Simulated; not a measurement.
# The (110) face of bcc W (5-atom slab): surface electronic structure

Wanted: the bands by layer, the work function or ionisation potential, and valence spectra of the (110) face of bcc W (5-atom slab). Spin–orbit coupling is left out of the bands unless a step names it.

From the literature, measured:
- Work function, clean W(110), literature thermionic value: 5.25 eV (thermionic emission (literature); single crystal used for calibration; Literature thermionic value used here to calibrate the spectrometer). Quoted in “Viable thermionic emission from graphene-covered metals”, 2012, arxiv:1204.5260.
- Band energy, binding energy below Fermi level of the Dirac-like surface resonance crossing at surface Gamma (kx = 0, ky = 0): 1.25 eV (spin-resolved time-of-flight momentum microscopy (ARPES); clean W(110) single-crystal surface; Surface resonance overlapping bulk bands, not a true gap state; crossing energy read from momentum-microscopy band sections.). “Spin texture of time-reversal symmetry invariant surface states on W(110)”, 2016, pmc:4942615.
- Relaxation, clean W(110), change of first interlayer spacing d12: -3.1 % (earlier experiment quoted in table; clean W(110) surface; quoted from earlier experiment; caption says percentage is of the bulk lattice constant, not explicitly of the interlayer spacing). Quoted in “Strain relaxation in small adsorbate islands: O on W(110)”, 2008, arxiv:0804.3953.

Program: an electronic-structure code. Level of theory: DFT, PBEsol, plane-wave PAW, scalar-relativistic; PAW set soft_1. Results are calculated unless marked as measured.

**1. Starting point**

The cell holds 5 atoms: 5 W. Its edges and angles: a = 3.165 Å, b = 2.741 Å, c = 22.952 Å, α = 90.0°, β = 90.0°, γ = 54.7°. It derives from W. How the cell was made: stoichiometric; both faces alike; layers: 5. Regions: L1, 1 atom (1 W); L2, 1 atom (1 W); L3, 1 atom (1 W); rest, 2 atoms (2 W). Vacuum lies along c.

**2. Relaxation**

Levels and vacuum steps follow bond lengths, so the atoms are relaxed first. 1 atoms are held to stand for the bulk.

input.yaml reads:

```yaml
crystal:
  lattice:
    - [3.165, 0.0, 0.0]
    - [1.5825, 2.2379929625, 0.0]
    - [0.0, 0.0, 22.9519718498]
  atoms:
    - { symbol: W, position: [0.0, 0.0, 0.695015311] }
    - { symbol: W, position: [0.5, 0.0, 0.597507655] }
    - { symbol: W, position: [0.0, 0.0, 0.5] }
    - { symbol: W, position: [0.5, 0.0, 0.402492345] }
    - { symbol: W, position: [0.0, 0.0, 0.304984689] }
kpoints:
  mp_grid: { grid: [14, 14, 1] }
scf:
  occupations: { method: fermi_dirac, width: 0.05 }
  n_extra_bands: 8
hamiltonian:
  xc: pbesol
  pseudopotentials: { kind: paw, paw: { folder: soft_1 }, xc_functional: pbe }
output:
  forces: true
  write_potential: true
  volumetric_format: []
relax:
  f_tol: 0.03
  max_steps: 45
  constraints: [{ sites: [2] }]
```

On the command line:

```
dft run input.yaml --threads 4 --pin off --max-ram 11264MiB --backend cpu --events-out ev --progress --plain --runs-dir out
```

Numbers of over 12 decimals in the logs are rounded to 6 here.

Log:

```text
scf.n_extra_bands = 8 over 35 filled bands (N_el = 70.0): the run solves 43 bands
Engine: dft, x86_64-unknown-linux-gnu
Pseudopotentials: kind: paw
Pseudopotential: W, paw, valence charge 14, recommended cutoff 420 eV (normal), soft_1/W.paw
Functional definition: PBEsol
  exchange = pbesol_x
  correlation = pbesol_c
Crystal: 5 atoms, lattice volume = 162.575 Å³
Basis set: ecut = 420 eV, 3219 PW (Γ), exchange–correlation on 48×40×320 points (8 copies of the dense FFT grid, shifted against one another)
Bands: 43, of which v1, the nominal top of the filled ones, is band 35 counted from 1 (34 counted from 0)
Symmetry: 8 space group operations
Space group: Cmmm (ITA 65), of the structure as read, at distance tolerance 5.5e-5 Å
k-points: 57 of 196
Non-local potential: W, projectors of the file, l = 0: 3, l = 1: 2, l = 2: 2, l = 3: 1
PAW form: soft (Blöchl's): semilocal exchange-correlation on the pseudo side does not see the compensation charge
PAW frozen core: W, regenerated for the run's functional, and the local potential with it (the file was generated under x = pbe(κ = 0.804, μ = 0.219515), c = pbe(β = 0.066725))
PAW one-centre angular grid: W, 590 points (default); XC on 64 Gauss nodes
Initial density: superposition of atomic densities (neutral atoms: chi_scale 0, normalization atom)
Initial wavefunctions: pseudopotential atomic-orbital guess
Functional: x = pbesol(κ = 0.804, μ = 0.123457), c = pbesol(β = 0.046)
SCF iter   1: F=—  HF=-51286.788031 eV  |F-HF|=—  |Δ(HF+E_count)|=         —  Δρ=4.87e-2  dr2=1.76e1  ethr=3.10e-3  ⟨swp⟩=9.3  Hψ=12235  notcnv=0  defer=2
preconditioner: auto → LDOS  [metal: Δε(μ)=0.017 eV  Ē_g=5.260 eV  σ=0.050 eV  W_gap=0.08  n_scr=16 (ndim 8)  ℏωp=16.0 eV  f_vac=0.435  D(μ)=2.94/eV (n_scr^D=12)  β→1.0]
SCF iter   2: F=—  HF=-51285.546452 eV  |F-HF|=—  |Δ(HF+E_count)|=    1.24e0  Δρ=2.79e-2  dr2=6.86e0  ethr=3.10e-3  ⟨swp⟩=3.7  Hψ=6076  notcnv=0  defer=47
SCF iter   3: F=—  HF=-51284.700329 eV  |F-HF|=—  |Δ(HF+E_count)|=   8.46e-1  Δρ=6.02e-3  dr2=1.58e-1  ethr=3.10e-3  ⟨swp⟩=3.2  Hψ=5188  notcnv=0  defer=53
SCF iter   4: F=—  HF=-51284.662811 eV  |F-HF|=—  |Δ(HF+E_count)|=   3.75e-2  Δρ=1.77e-3  dr2=8.71e-3  ethr=2.26e-4  ⟨swp⟩=3.1  Hψ=5121  notcnv=0  defer=55
SCF iter   5: F=—  HF=-51284.662534 eV  |F-HF|=—  |Δ(HF+E_count)|=   2.77e-4  Δρ=5.27e-4  dr2=5.44e-4  ethr=1.24e-5  ⟨swp⟩=3.0  Hψ=4317  notcnv=0  defer=55
SCF iter   6: F=—  HF=-51284.662591 eV  |F-HF|=—  |Δ(HF+E_count)|=   5.72e-5  Δρ=1.40e-4  dr2=1.46e-4  ethr=7.78e-7  ⟨swp⟩=2.9  Hψ=4685  notcnv=0  defer=55
SCF iter   7: F=-51284.662608 eV  HF=-51284.662612 eV  |F-HF|=4.37e-6  |Δ(HF+E_count)|=   2.08e-5  Δρ=5.86e-5  dr2=1.26e-5  ethr=3.21e-8  ⟨swp⟩=12.2  Hψ=22721  notcnv=0
SCF 1 converged in 7 iterations: F = -51284.662608 eV  dr2 = 1.26e-5
  greatest PAW one-centre occupation: 0.999 electrons in one spin orbital (limit 2), on the W atom at site 3 (counted from 0), in its partial waves of l = 0
relax step   1: F+E_penalty+E_count = -51284.66260753 eV  Δ(F+E_penalty+E_count) = +0.000e0 eV  max|allowed force component| = 8.137e-1 eV/Å  Δτ_max = 0.0000 Å  (7 SCF iters, dr2 threshold 2.25e-5 eV, accepted)
Initial density: handed on by an earlier stage of this run
Initial wavefunctions: those handed on with the density
iter 1 solved again at ethr=3.01e-3 eV; its pass at ethr=3.10e-3 eV (dr2=2.10e0 eV) is discarded
SCF iter   1: F=—  HF=-51284.809217 eV  |F-HF|=—  |Δ(HF+E_count)|=         —  Δρ=1.79e-2  dr2=2.13e0  ethr=3.01e-3  ⟨swp⟩=1.1  Hψ=10236  notcnv=0  defer=3
preconditioner: auto → LDOS  [metal: Δε(μ)=0.023 eV  Ē_g=5.159 eV  σ=0.050 eV  W_gap=0.12  n_scr=16 (ndim 8)  ℏωp=16.0 eV  f_vac=0.461  D(μ)=2.68/eV (n_scr^D=12)  β→1.0]
SCF iter   2: F=—  HF=-51284.768519 eV  |F-HF|=—  |Δ(HF+E_count)|=   4.07e-2  Δρ=1.24e-2  dr2=1.26e0  ethr=3.01e-3  ⟨swp⟩=3.4  Hψ=5155  notcnv=0  defer=11
SCF iter   3: F=—  HF=-51284.585096 eV  |F-HF|=—  |Δ(HF+E_count)|=   1.83e-1  Δρ=2.22e-3  dr2=2.14e-2  ethr=1.80e-3  ⟨swp⟩=2.5  Hψ=4324  notcnv=0  defer=66
SCF iter   4: F=—  HF=-51284.580857 eV  |F-HF|=—  |Δ(HF+E_count)|=   4.24e-3  Δρ=6.54e-4  dr2=8.02e-4  ethr=3.06e-5  ⟨swp⟩=2.6  Hψ=4682  notcnv=0  defer=71
SCF iter   5: F=—  HF=-51284.581036 eV  |F-HF|=—  |Δ(HF+E_count)|=   1.79e-4  Δρ=2.33e-4  dr2=1.78e-4  ethr=1.15e-6  ⟨swp⟩=3.2  Hψ=4609  notcnv=0  defer=71
SCF iter   6: F=-51284.581078 eV  HF=-51284.581073 eV  |F-HF|=5.01e-6  |Δ(HF+E_count)|=   3.68e-5  Δρ=5.73e-5  dr2=5.64e-6  ethr=5.91e-8  ⟨swp⟩=12.5  Hψ=23599  notcnv=0
SCF 2 converged in 6 iterations: F = -51284.581078 eV  dr2 = 5.64e-6
relax step   2: F+E_penalty+E_count = -51284.58107826 eV  Δ(F+E_penalty+E_count) = +8.153e-2 eV  max|allowed force component| = 1.557e0 eV/Å  Δτ_max = 0.1997 Å  (6 SCF iters, dr2 threshold 4.14e-5 eV, rejected (line search))
iter 1 solved again at ethr=9.03e-4 eV; its pass at ethr=3.10e-3 eV (dr2=6.32e-1 eV) is discarded
SCF iter   1: F=—  HF=-51284.809561 eV  |F-HF|=—  |Δ(HF+E_count)|=         —  Δρ=9.65e-3  dr2=6.37e-1  ethr=9.03e-4  ⟨swp⟩=2.0  Hψ=8715  notcnv=0  defer=47
preconditioner: auto → LDOS  [metal: Δε(μ)=0.027 eV  Ē_g=4.973 eV  σ=0.050 eV  W_gap=0.13  n_scr=16 (ndim 8)  ℏωp=16.0 eV  f_vac=0.446  D(μ)=3.37/eV (n_scr^D=14)  β→1.0]
SCF iter   2: F=—  HF=-51284.778294 eV  |F-HF|=—  |Δ(HF+E_count)|=   3.13e-2  Δρ=5.68e-3  dr2=2.32e-1  ethr=9.03e-4  ⟨swp⟩=3.1  Hψ=4177  notcnv=0  defer=47
SCF iter   3: F=—  HF=-51284.746293 eV  |F-HF|=—  |Δ(HF+E_count)|=   3.20e-2  Δρ=1.50e-3  dr2=1.45e-2  ethr=3.32e-4  ⟨swp⟩=3.0  Hψ=4636  notcnv=0  defer=57
SCF iter   4: F=—  HF=-51284.743454 eV  |F-HF|=—  |Δ(HF+E_count)|=   2.84e-3  Δρ=3.45e-4  dr2=4.08e-4  ethr=2.07e-5  ⟨swp⟩=2.8  Hψ=4095  notcnv=0  defer=57
SCF iter   5: F=—  HF=-51284.743487 eV  |F-HF|=—  |Δ(HF+E_count)|=   3.31e-5  Δρ=1.02e-4  dr2=2.54e-5  ethr=5.83e-7  ⟨swp⟩=2.6  Hψ=3904  notcnv=0  defer=57
SCF iter   6: F=—  HF=-51284.743556 eV  |F-HF|=—  |Δ(HF+E_count)|=   6.92e-5  Δρ=2.83e-5  dr2=2.02e-6  ethr=3.63e-8  ⟨swp⟩=2.5  Hψ=3419  notcnv=0  defer=57
SCF iter   7: F=—  HF=-51284.743557 eV  |F-HF|=—  |Δ(HF+E_count)|=   1.24e-6  Δρ=8.17e-6  dr2=2.26e-7  ethr=2.89e-9  ⟨swp⟩=2.1  Hψ=3399  notcnv=0  defer=57
SCF iter   8: F=-51284.743558 eV  HF=-51284.743558 eV  |F-HF|=5.12e-9  |Δ(HF+E_count)|=   1.34e-7  Δρ=1.47e-6  dr2=1.25e-8  ethr=1.43e-10  ⟨swp⟩=11.6  Hψ=18736  notcnv=0
SCF 3 converged in 8 iterations: F = -51284.743558 eV  dr2 = 1.25e-8
relax step   3: F+E_penalty+E_count = -51284.74355761 eV  Δ(F+E_penalty+E_count) = -8.095e-2 eV  max|allowed force component| = 2.234e-1 eV/Å  Δτ_max = 0.0995 Å  (8 SCF iters, accepted)
SCF iter   1: F=—  HF=-51284.749756 eV  |F-HF|=—  |Δ(HF+E_count)|=         —  Δρ=2.96e-3  dr2=9.39e-2  ethr=8.68e-4  ⟨swp⟩=2.8  Hψ=4447  notcnv=0  defer=57
preconditioner: auto → LDOS  [metal: Δε(μ)=0.002 eV  Ē_g=5.007 eV  σ=0.050 eV  W_gap=0.01  n_scr=16 (ndim 8)  ℏωp=16.0 eV  f_vac=0.454  D(μ)=3.38/eV (n_scr^D=14)  β→1.0]
SCF iter   2: F=—  HF=-51284.745984 eV  |F-HF|=—  |Δ(HF+E_count)|=   3.77e-3  Δρ=6.10e-4  dr2=2.20e-3  ethr=1.34e-4  ⟨swp⟩=2.0  Hψ=3257  notcnv=0  defer=55
SCF iter   3: F=—  HF=-51284.745660 eV  |F-HF|=—  |Δ(HF+E_count)|=   3.23e-4  Δρ=2.63e-4  dr2=4.17e-4  ethr=3.14e-6  ⟨swp⟩=3.4  Hψ=4290  notcnv=0  defer=55
SCF iter   4: F=—  HF=-51284.745582 eV  |F-HF|=—  |Δ(HF+E_count)|=   7.79e-5  Δρ=4.51e-5  dr2=6.32e-6  ethr=5.96e-7  ⟨swp⟩=2.8  Hψ=4114  notcnv=0  defer=55
SCF iter   5: F=-51284.745583 eV  HF=-51284.745583 eV  |F-HF|=4.07e-7  |Δ(HF+E_count)|=   1.11e-6  Δρ=1.33e-5  dr2=1.17e-6  ethr=4.46e-9  ⟨swp⟩=13.0  Hψ=21329  notcnv=0
SCF 4 converged in 5 iterations: F = -51284.745583 eV  dr2 = 1.17e-6
relax step   4: F+E_penalty+E_count = -51284.74558299 eV  Δ(F+E_penalty+E_count) = -2.025e-3 eV  max|allowed force component| = 8.582e-2 eV/Å  Δτ_max = 0.0261 Å  (5 SCF iters, dr2 threshold 3.12e-6 eV, accepted)
SCF iter   1: F=—  HF=-51284.747359 eV  |F-HF|=—  |Δ(HF+E_count)|=         —  Δρ=1.33e-3  dr2=1.96e-2  ethr=3.00e-4  ⟨swp⟩=2.2  Hψ=4002  notcnv=0  defer=57
preconditioner: auto → LDOS  [metal: Δε(μ)=0.016 eV  Ē_g=4.991 eV  σ=0.050 eV  W_gap=0.08  n_scr=16 (ndim 8)  ℏωp=16.0 eV  f_vac=0.449  D(μ)=3.33/eV (n_scr^D=14)  β→1.0]
SCF iter   2: F=—  HF=-51284.746693 eV  |F-HF|=—  |Δ(HF+E_count)|=   6.66e-4  Δρ=2.94e-4  dr2=7.43e-4  ethr=2.80e-5  ⟨swp⟩=1.7  Hψ=3014  notcnv=0  defer=55
SCF iter   3: F=—  HF=-51284.746600 eV  |F-HF|=—  |Δ(HF+E_count)|=   9.28e-5  Δρ=1.11e-4  dr2=8.42e-5  ethr=1.06e-6  ⟨swp⟩=2.1  Hψ=3353  notcnv=0  defer=55
SCF iter   4: F=—  HF=-51284.746656 eV  |F-HF|=—  |Δ(HF+E_count)|=   5.58e-5  Δρ=2.09e-5  dr2=2.71e-6  ethr=1.20e-7  ⟨swp⟩=3.4  Hψ=4698  notcnv=0  defer=55
SCF iter   5: F=—  HF=-51284.746656 eV  |F-HF|=—  |Δ(HF+E_count)|=   1.64e-8  Δρ=6.94e-6  dr2=1.90e-7  ethr=3.87e-9  ⟨swp⟩=2.3  Hψ=3555  notcnv=0  defer=55
SCF iter   6: F=-51284.746656 eV  HF=-51284.746656 eV  |F-HF|=9.46e-9  |Δ(HF+E_count)|=   1.06e-7  Δρ=2.36e-6  dr2=3.01e-8  ethr=1.43e-10  ⟨swp⟩=11.2  Hψ=18027  notcnv=0
SCF 5 converged in 6 iterations: F = -51284.746656 eV  dr2 = 3.01e-8
relax step   5: F+E_penalty+E_count = -51284.74665578 eV  Δ(F+E_penalty+E_count) = -1.073e-3 eV  max|allowed force component| = 1.862e-3 eV/Å  Δτ_max = 0.0109 Å  (6 SCF iters, accepted)
NSCF: frozen V_eff on 57 k-points
the band table was solved once a step of the walk had ended and its energy, with any forces and stress, was formed, with the checks that follow a solve (12654 applications of the Hamiltonian). They found nothing against the state; the energy, forces and stress were not computed again (output.eigenvalues in the input reference)
WARN: The output density's exchange-correlation potential varies sharply where the density is thin. Do not read a vacuum level from v_tot or v_xc, or from such a field of the output density. On a cell that repeats whose density bears no net charge and no dipole along the vacuum's axis use v_es (v_loc + v_h of the components); under efield.dipole_correction with no amplitude use v_es + v_field, which holds any externa [...]
SCF converged after 6 iterations
Free energy (F): -51284.746656 eV
Harris-Foulkes:  -51284.746656 eV  (|F-HF|=9.46e-9)
Internal energy: -51284.718928 eV  (E = F + TS)
E sigma→0 (E₀):  -51284.732792 eV
Entropy (-TS):   -0.027728 eV (-5.546 meV/atom)
Fermi energy:    8.463315 eV
--- Per-component energies (eV) ---
  E_band       = -1390.743534
  E_kinetic    = 2106.236490
  E_local      = -69313.026198  (includes V_loc(G=0)·N_el)
  E_nonlocal   = -112.511759
  E_hartree    = 33951.672585
  E_xc         = -1326.533690
  E_vxc        = -1151.592378  (∫ρ·V_xc dr)
  E_paw        = -42256.572819  (= ΣΔE_a)
  E_vpaw       = -823.153970  (= ΣTr[D̂ρ^β])
  E_aug_tail   = 0.000746  (compensation charges beyond the density's cutoff)
  E_ewald      = 25664.906428
  E_core_change = 1.109289  (= ΣΔE_core)
  E_smearing   = -0.027728  (= −TS)
  E_closure    = -0.000000  (closes the sum)
  Σ components = -51284.746656   (vs F -51284.746656, Δ=0.00e0)
--- Forces (eV/Å), atoms counted from 1 ---
  atom   1  W      0.00000000     0.00000000     0.00006069
  atom   2  W      0.00000000     0.00000000     0.00186249
  atom   3  W      0.00000000     0.00000000     0.00000000
  atom   4  W      0.00000000     0.00000000    -0.00186249
  atom   5  W      0.00000000     0.00000000    -0.00006069
  max |Σ_I F_I| component: 2.17e-19 eV/Å
--- Band table (eV; the first three rows and the last of 57) ---
  k-point 0: bands = [... 31 lower, 7.1361, 7.2249, 7.2623, 7.3593, 8.3470, 8.4068, 9.2301, 10.0383, ... 4 higher]
  k-point 1: bands = [... 31 lower, 7.2326, 7.2765, 7.2991, 7.3708, 8.0049, 8.2517, 8.5242, 9.3449, ... 4 higher]
  k-point 2: bands = [... 31 lower, 7.0237, 7.2206, 7.3310, 7.5708, 7.8139, 7.9633, 8.1874, 8.5652, ... 4 higher]
  k-point 56: bands = [... 31 lower, 6.6716, 6.8357, 7.2331, 7.4976, 7.9010, 8.7869, 9.9413, 10.0434, ... 4 higher]
--- Relaxed structure (5 steps of the walk, 4 accepted, 0 SCFs on fresh bases) ---
  F+E_penalty+E_count = -51284.74665578 eV   max|allowed force component| = 1.862e-3 eV/Å
  atoms:
    - { symbol: W, position: [0, 0, 0.690405] }
    - { symbol: W, position: [0.5, 0.0, 0.597179] }
    - { symbol: W, position: [0.0, 0.0, 0.500000] }
    - { symbol: W, position: [0.5, 0.0, 0.402821] }
    - { symbol: W, position: [0.0, 0.0, 0.309595] }
```

The job ended after 15 s (4 threads of Intel Xeon 6975P-C (Granite Rapids), shared host; peak memory 0.67 GiB; 55 s of CPU time).

The steps of the relaxation:

```tsv
step	energy less that of the first step (eV)	largest force component (eV/Å)
1	0.0000	0.8137
2	0.0815	1.5575
3	-0.0810	0.2234
4	-0.0830	0.0858
5	-0.0840	0.0019
```

Relaxation step 2 was tried and not accepted.

The run keeps the 8 symmetry operations that it works with, so distortions that break them were not tested.

The atoms that moved most (Å):

```tsv
atom	dx	dy	dz	length
W1	0.000	0.000	-0.106	0.106
W5	0.000	0.000	0.106	0.106
W2	0.000	0.000	-0.008	0.008
W4	0.000	0.000	0.008	0.008
```

The relaxed structure:

```xyz
5
Lattice="3.1650 0.0000 0.0000 1.5825 2.2380 0.0000 0.0000 0.0000 22.9520" Properties=species:S:1:pos:R:3
W     0.0000    0.0000   15.8462
W     1.5825    0.0000   13.7064
W     0.0000    0.0000   11.4760
W     1.5825    0.0000    9.2455
W     0.0000    0.0000    7.1058
```

This step gave:

| Property | Result |
| --- | --- |
| free energy | -51284.7467 eV |
| energy at zero smearing | -51284.7328 eV |
| smearing term TS | 0.02773 eV |
| Fermi energy | 8.463 eV |
| symmetry operations | 8 |
| work function, upper face | 4.821 eV |
| work function, lower face | 4.821 eV |

The relaxation ends 17 meV an atom lower, with a largest force component of 0.0019 eV/Å on the free atoms.

**3. Layer-resolved bands, DOS and potential**

The main run: bands along the zone's path, each state's share in the top and middle regions, the DOS and the planar potential.

input.yaml reads:

```yaml
crystal:
  lattice:
    - [3.165, 0.0, 0.0]
    - [1.5825, 2.2379929625, 0.0]
    - [0.0, 0.0, 22.9519718498]
  atoms:
    - { symbol: W, position: [0.0, 0.0, 0.6904050155] }
    - { symbol: W, position: [0.5, 0.0, 0.5971788039] }
    - { symbol: W, position: [0.0, 0.0, 0.5] }
    - { symbol: W, position: [0.5, 0.0, 0.4028211961] }
    - { symbol: W, position: [0.0, 0.0, 0.3095949845] }
kpoints:
  mp_grid: { grid: [16, 16, 1] }
scf:
  occupations: { method: fermi_dirac, width: 0.05 }
  n_extra_bands: 8
hamiltonian:
  xc: pbesol
  pseudopotentials: { kind: paw, paw: { folder: soft_1 }, xc_functional: pbe }
output:
  forces: true
  write_potential: true
  volumetric_format: []
  dos:
    projected: true
    de: 0.05
    e_range: [-30, 12]
    method: { smearing: { sigma: 0.15, scheme: gaussian } }
  eigenstates:
    kpoints:
      - [0.5, 0.0, 0.0]
      - [0.45, 0.0, 0.0]
      - [0.4, 0.0, 0.0]
      - [0.35, 0.0, 0.0]
      - [0.3, 0.0, 0.0]
      - [0.25, 0.0, 0.0]
      # [... 30 more points ...]
      - [0.44444444, -0.44444444, 0.0]
      - [0.47222222, -0.47222222, 0.0]
    e_range: [-8.0, 4.0]
    unfold:
      supercell_matrix: [[1, 0, 0], [0, 1, 0], [0, 0, 1]]
      layers:
        axis: 3
        edges: [0.135318, 0.427116, 0.427216, 0.572784, 0.572884, 0.864681]
```

Log:

```text
[...]
Crystal: 5 atoms, lattice volume = 162.575 Å³
Basis set: ecut = 420 eV, 3219 PW (Γ), exchange–correlation on 48×40×320 points (8 copies of the dense FFT grid, shifted against one another)
Bands: 43, of which v1, the nominal top of the filled ones, is band 35 counted from 1 (34 counted from 0)
Symmetry: 8 space group operations
[...]
k-points: 73 of 256
[...]
SCF iter   1: F=—  HF=-51286.982457 eV  |F-HF|=—  |Δ(HF+E_count)|=         —  Δρ=4.84e-2  dr2=1.80e1  ethr=3.10e-3  ⟨swp⟩=9.5  Hψ=15700  notcnv=0  defer=2
[...]
SCF iter  10: F=-51284.741074 eV  HF=-51284.741074 eV  |F-HF|=2.15e-9  |Δ(HF+E_count)|=   8.03e-8  Δρ=1.70e-6  dr2=8.70e-9  ethr=1.43e-10  ⟨swp⟩=18.3  Hψ=26413  notcnv=0
SCF 1 converged in 10 iterations: F = -51284.741074 eV  dr2 = 8.70e-9
[...]
NSCF: frozen V_eff on 38 k-points
[...]
SCF converged after 10 iterations
Free energy (F): -51284.741074 eV
[...]
Internal energy: -51284.709778 eV  (E = F + TS)
E sigma→0 (E₀):  -51284.725426 eV
Entropy (-TS):   -0.031296 eV (-6.259 meV/atom)
Fermi energy:    8.405664 eV
[...]
--- Forces (eV/Å), atoms counted from 1 ---
  atom   1  W      0.00000000     0.00000000     0.01181615
  atom   2  W      0.00000000     0.00000000    -0.01729912
  atom   3  W      0.00000000     0.00000000     0.00000000
  atom   4  W      0.00000000     0.00000000     0.01729912
  atom   5  W      0.00000000     0.00000000    -0.01181615
  max |Σ_I F_I| component: 0.00e0 eV/Å
--- Band table (eV; the first three rows and the last of 73) ---
  k-point 0: bands = [... 31 lower, 7.1400, 7.2203, 7.2610, 7.3540, 8.3390, 8.4031, 9.2273, 10.0412, ... 4 higher]
  k-point 1: bands = [... 31 lower, 7.2407, 7.2611, 7.2962, 7.3200, 8.0869, 8.2647, 8.6553, 9.4628, ... 4 higher]
  k-point 2: bands = [... 31 lower, 7.1053, 7.3117, 7.4575, 7.6112, 7.7233, 7.8242, 8.1341, 8.7176, ... 4 higher]
  k-point 72: bands = [... 31 lower, 6.7090, 6.8060, 7.2887, 7.4609, 7.6360, 8.7862, 9.7504, 10.0646, ... 4 higher]
```

It took 8.2 s on 4 threads; peak memory 0.71 GiB; 30 s of CPU time.

Reading the cycles: dr2 is the Hartree energy of the density residual (eV), the measure of convergence; HF is the Harris–Foulkes estimate of the energy, which meets the free energy F at convergence.

This step gave:

```yaml
free_energy: -51284.7411 eV
energy_at_zero_smearing: -51284.7254 eV
smearing_term_ts: 0.03130 eV
fermi_energy: 8.406 eV
zero_of_energy: Fermi level
share_of_occupied_states_in_no_projected_shell: 0.0221 of the occupied states in the window
dos_at_the_fermi_level: 3.757 states/eV/cell
work_function_upper_face: 4.880 eV
work_function_lower_face: 4.880 eV
```

(Part 1 of 2 ends here.)

[Logs are printed without paths, hosts, clocks, repeated set-up lines and the standing remarks that a program may print on its own settings, such as how far it seeks lower states.]

[Hosts, paths, dates, database ids (printed as entryN), source tags and the programs' standing remarks are cut or masked in the printed files.]

[Maps of the electrostatic potential energy from the program leave out the sawtooth potential of an applied field or a dipole correction, so their vacuum need not be flat; work functions include it.]
